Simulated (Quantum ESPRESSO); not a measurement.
# O K ELNES/XANES of Ca3SnO (Pm-3m) from DFT, part 3 of 3

Aim: the near-edge shape at the O K edge of Ca3SnO (Pm-3m), and what the core hole does to it.

Quantum ESPRESSO 7.5; X-ray absorption near-edge structure, plane-wave PAW LDA, one-electron final states by a Lanczos continued fraction.

So far. Step 8 (Spectrum with XCH, O atom 5): Main maxima below 24 eV (height): 0.8 eV (1.62), 3.8 eV (2.40), 6.6 eV (1.17), 13.1 eV (0.98), 14.4 eV (0.96) and 19.8 eV (1.23).  Step 8 (Spectrum with XCH, O atom 5): The total-energy difference is 534.97 eV. One term is added: -8.83 eV, since the hole is spin-paired here and a spin-polarised one costs that much less in the free atom (computed apart). The photon energy is then 526.14 eV.

## (9) Another broadening

The final state's lifetime shortens with energy, so measured features broaden above the edge; the saved Lanczos coefficients are redrawn with a width that grows.

xspectra_plot.in

```
&input_xspectra
   calculation='xanes_dipole', edge='K'
   prefix='x', outdir='tmp', xiabs=3, xe0=9.9543
   xonly_plot=.true., x_save_file='xanes.sav'
   xniter=3000, xcheck_conv=20, xerror=0.005
   xcoordcrys=.false., xepsilon(1)=1, xepsilon(2)=0, xepsilon(3)=0
/
&plot
   xnepoint=413, xemin=-10, xemax=45, terminator=.true., cut_occ_states=.true.
   gamma_mode='variable', gamma_energy(1)=4, gamma_energy(2)=25, gamma_value(1)=0.3, gamma_value(2)=2.5
/
&pseudos
   filecore='../O.wfc'
/
&cut_occ
   cut_desmooth=0.1, cut_stepl=0.05, cut_stepu=0.05, cut_ierror=1e-5
/
6 6 6 0 0 0
```

On the command line:

```bash
> OMP_NUM_THREADS=1 xspectra.x -in xspectra_plot.in > xspectra_plot.out
```

What it wrote:

```text
     [... banner and references ...]
Reading input_file
     -------------------------------------------------------------------------

     calculation: xanes_dipole

     xonly_plot: TRUE
        => only the spectrum plot

     main plot parameters:
        cut_occ_states: TRUE
        gamma_mode:  variable
        -> first, constant up to point ( 4.00, 0.30) [eV]
        -> then, linear up to point (25.00, 2.50) [eV]
        -> finally, constant up to xemax
        xemin [eV]: -10.00
        xemax [eV]:  45.00
        xnepoint:  413
[...]
xemin [eV]: -10.00
        xemax [eV]:  45.00
        xnepoint:  413
        energy-dependent broadening parameter:
         -> first, constant up to point ( 4.00, 0.30) [eV]
         -> then, linear up to point (25.00, 2.50) [eV]
         -> finally, constant up to xemax
        Core level energy [eV]:  -543.1
         (from electron binding energy of neutral atoms in X-ray data booklet)

     Cross-section successfully written in xanes.dat

     -------------------------------------------------------------------------
                                END JOB XSpectra
     -------------------------------------------------------------------------
[key lines of the parts left out:]
Fermi level [eV]:  10.3184
```

Run time: 2.7 s. Hardware: 1 MPI rank of Arm Neoverse V2, shared host; peak memory 0.05 GiB.

With a Lorentzian half width 0.3 eV up to 4 eV, rising linearly to 2.5 eV at 25 eV, the maxima are 0.7 eV (1.74), 1.7 eV (1.49), 3.6 eV (2.61), 6.6 eV (1.07) and 19.6 eV (0.85).

## (10) Another broadening

The saved Lanczos coefficients are redrawn with another constant width, to see how the features depend on it.

Changes to xspectra_plot.in since step 9:

```diff
@@ -9,3 +9,3 @@
    xnepoint=413, xemin=-10, xemax=45, terminator=.true., cut_occ_states=.true.
-   gamma_mode='variable', gamma_energy(1)=4, gamma_energy(2)=25, gamma_value(1)=0.3, gamma_value(2)=2.5
+   xgamma=0.15
 /
```

What it wrote:

```text
     [... banner and references ...]
Reading input_file
     -------------------------------------------------------------------------

     calculation: xanes_dipole

     xonly_plot: TRUE
        => only the spectrum plot

     main plot parameters:
        cut_occ_states: TRUE
        gamma_mode:  constant
        -> using xgamma [eV]:  0.15
        xemin [eV]: -10.00
        xemax [eV]:  45.00
        xnepoint:  413
        xe0 [eV]:   9.954300 (energy zero read in input file)

     WARNING: variable ef_r is obsolete

[...]
Using the following parameters:
        xe0 [eV]:    9.9543
        the occupied states are elimintate from the spectrum
        xemin [eV]: -10.00
        xemax [eV]:  45.00
        xnepoint:  413
        constant broadening parameter [eV]:    0.150
        Core level energy [eV]:  -543.1
         (from electron binding energy of neutral atoms in X-ray data booklet)

     Cross-section successfully written in xanes.dat

     -------------------------------------------------------------------------
                                END JOB XSpectra
     -------------------------------------------------------------------------
[key lines of the parts left out:]
Fermi level [eV]:  10.3184
```

Run time: 2.7 s. Hardware: 1 MPI rank; peak memory 0.05 GiB.

With a Lorentzian half width 0.15 eV, the maxima are 0.5 eV (2.13), 1.9 eV (1.70), 3.6 eV (3.21), 4.8 eV (2.46), 6.6 eV (1.47) and 19.8 eV (1.64).

## (11) Spectrum with XCH, other settings, O atom 5

Another set-up is tried: terminator from yes to no and limit of Lanczos steps from 3000 to 60.

xspectra.in

```
&input_xspectra
   calculation='xanes_dipole', edge='K'
   prefix='x', outdir='tmp', xiabs=3, xe0=9.9543
   xonly_plot=.false., x_save_file='xanes.sav'
   xniter=60, xcheck_conv=20, xerror=0.005
   xcoordcrys=.false., xepsilon(1)=1, xepsilon(2)=0, xepsilon(3)=0
/
&plot
   xnepoint=413, xemin=-10, xemax=45, terminator=.false., cut_occ_states=.true.
   xgamma=0.4
/
&pseudos
   filecore='../O.wfc'
/
&cut_occ
   cut_desmooth=0.1, cut_stepl=0.05, cut_stepu=0.05, cut_ierror=1e-5
/
5 5 5 0 0 0
```

On the command line:

```bash
> OMP_NUM_THREADS=1 mpirun --oversubscribe --bind-to none -np 4 xspectra.x -nk 4 -in xspectra.in > xspectra.out
```

What it wrote:

```text
     [... banner and references ...]
Reading input_file

     calculation: xanes_dipole

     xepsilon  [cartesian coordinates]:   1.000000   0.000000   0.000000

     xonly_plot: FALSE
        => complete calculation: Lanczos + spectrum plot

     filecore (core-wavefunction file): ../O.wfc

     main plot parameters:
        cut_occ_states: TRUE
        gamma_mode:  constant
        -> using xgamma [eV]:  0.40
        xemin [eV]: -10.00
        xemax [eV]:  45.00
        xnepoint:  413
        xe0 [eV]:   9.954300 (energy zero read in input file)

[...]
Results of STEP 1 successfully written in x_save_file
     x_save_file name:
     ->  xanes.sav
     x_save_file version:  2

     ... End STEP 1 ...

     ... Begin STEP 2 ...

     The spectrum is calculated using the following parameters:
        xe0 [eV]:    9.9543
        the occupied states are elimintate from the spectrum
        xemin [eV]: -10.00
        xemax [eV]:  45.00
        xnepoint:  413
        constant broadening parameter [eV]:    0.400
        Core level energy [eV]:  -543.1
         (from electron binding energy of neutral atoms in X-ray data booklet)

     Cross-section successfully written in xanes.dat

     ... End STEP 2 ...

                                END JOB XSpectra
```

Elapsed: 25 s, on 4 MPI ranks; peak memory 0.24 GiB.

No converged result was reached; the numbers in the log don't describe the system.

The fault put into the input: a short continued fraction without a terminator.

The first core-hole run, which has the sound setting, is the one that is kept.

## (12) With and without the hole

Both curves are counted from their own zero, so only the shift of weight within the empty states shows.

```csv
E (eV),no hole,XCH
-2.0,0.05,0.09
-1.0,0.08,0.19
0.0,0.19,0.92
1.0,0.73,1.60
2.0,1.33,1.29
3.0,1.24,1.41
4.0,1.02,2.29
5.0,2.29,1.50
6.0,2.30,0.84
7.0,1.14,0.99
8.0,1.59,0.58
9.0,0.78,0.52
10.0,0.65,0.58
11.0,0.58,0.59
12.0,0.64,0.69
13.0,0.63,0.95
14.0,0.89,0.94
15.0,0.93,0.84
16.0,0.80,0.85
17.0,0.67,0.78
18.0,0.90,0.75
19.0,0.70,0.88
20.0,0.77,1.14
21.0,1.07,0.87
22.0,0.86,0.82
23.0,0.78,0.86
24.0,0.85,0.62
25.0,0.69,0.76
26.0,0.65,0.75
27.0,0.82,0.68
28.0,0.62,0.81
29.0,0.71,0.84
30.0,0.78,0.78
31.0,0.86,0.75
32.0,0.77,0.66
```

With each curve scaled to its own mean, the area from −2 to 6 eV with the hole is 9.6 against 8.1, and the centre of weight from −1 to 20 eV moves by -0.3 eV: the hole pulls the absorber's empty states down.

## (13) Outcome

```yaml
absorber_and_edge: O K, atom 5 of the ground-state input (counted from 1)
surroundings: 6 Ca at 2.42 Å (octahedral, site symmetry m-3m)
highest_intensity_below_16_ev: 3.8 eV above the zero, height 2.40
photon_energy_of_the_zero_with_the_added_terms: 526.1 eV (raw 535.0 eV; LDA puts this hole about 4 eV below PBE, itself good to a few eV)
```

What this shows: The O K edge of atom 5, with 6 Ca at 2.42 Å (octahedral, site symmetry m-3m), has its highest intensity of the first 16 eV at 3.8 eV above the zero, near 530 eV in photon energy (LDA puts this hole about 4 eV below PBE, itself good to a few eV), 2.4 times the mean level of the first 20 eV (Lorentzian half width 0.4 eV). With each curve scaled to its own mean, the area from −2 to 6 eV with the hole is 9.6 against 8.1, and the centre of weight from −1 to 20 eV moves by -0.3 eV: the hole pulls the absorber's empty states down. The unit cell's mesh shows no gap over 0.35 eV. That is right for a metallic compound; for a small-gap or correlated insulator it would be the fault of the functional or of the assumed magnetic order, and the hole would be screened too well. Lifetime broadening is put in by hand, and intensities beyond about 20 eV depend on it and on the partial waves. The structure is a published determination, not relaxed.

[Banner, clock and machine lines of the logs are left out without a mark of their own.]

[Logs are printed without paths, hosts, clocks, repeated set-up lines and the standing remarks that a program may print on its own settings, such as how far it seeks lower states.]

[Hosts, paths, dates, database ids (printed as entryN), source tags and the programs' standing remarks are cut or masked in the printed files.]

[Lists of maxima count a maximum above −3 eV only where it reaches 4 % of the highest in the window and stands out from its surroundings by 2 % of it (1.5 % where it reaches 55 %); shoulders and weaker maxima are passed over, and of the rest the first, up to two pre-edge ones and the few strongest are named.]
